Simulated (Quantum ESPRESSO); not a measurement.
### TlCrTe2: energy against a fixed spin moment

The structure is trigonal, space group P-3m1 (No. 164). Conventional cell: a = 4.110 Å, b = 4.110 Å, c = 7.949 Å, α = 90.00°, β = 90.00°, γ = 120.00°. Nearest to Cr lie 6 Te at 2.78 Å. Tl has 6 Te at 3.46 Å nearest. Nearest to Te lie 3 Cr at 2.78 Å and 3 Tl at 3.46 Å. Farther neighbours and most contacts between anions are not listed.

* method: PBE; plane waves with GBRV 1.5 PBE potentials, no spin-orbit coupling (and 1 further level or step)
* program: Quantum ESPRESSO 7.5
* settings of one run: GBRV 1.5 PBE, cutoff 680.28 eV, 6×6×6 k-mesh, 29 bands, fermi-dirac occupations, smearing width 0.05 eV, collinear spin, SCF threshold 8.00e-9, starting moments 3 0 0 0 μB
* cost: 11 runs, 32 min in all on 2 MPI ranks of Arm Neoverse V2, shared host (the runs of this entry)
* notes: The run is spin-polarised, with a total moment of 3.06 μB a cell (absolute 3.85). The cell holds one seeded atom, so opposed orders, which may lie lower, cannot form in it.
* moment of the free run: 3.05 μB a cell
* energy at zero total moment: 1443 meV a cell over the lowest
* ΔE/ΔM² from the lowest point to 3.61 and to 2.58 μB: 552 and 582 meV/μB²

At zero total moment the site moments vanish, so the 1443 meV a cell is the energy of forming them. The points show one minimum alone.

[Hosts, paths, dates, database ids (printed as entryN), source tags and the programs' standing remarks are cut or masked in the printed files.]

[Where a cell is said to come from a database of computed structures, the database is the Materials Project.]
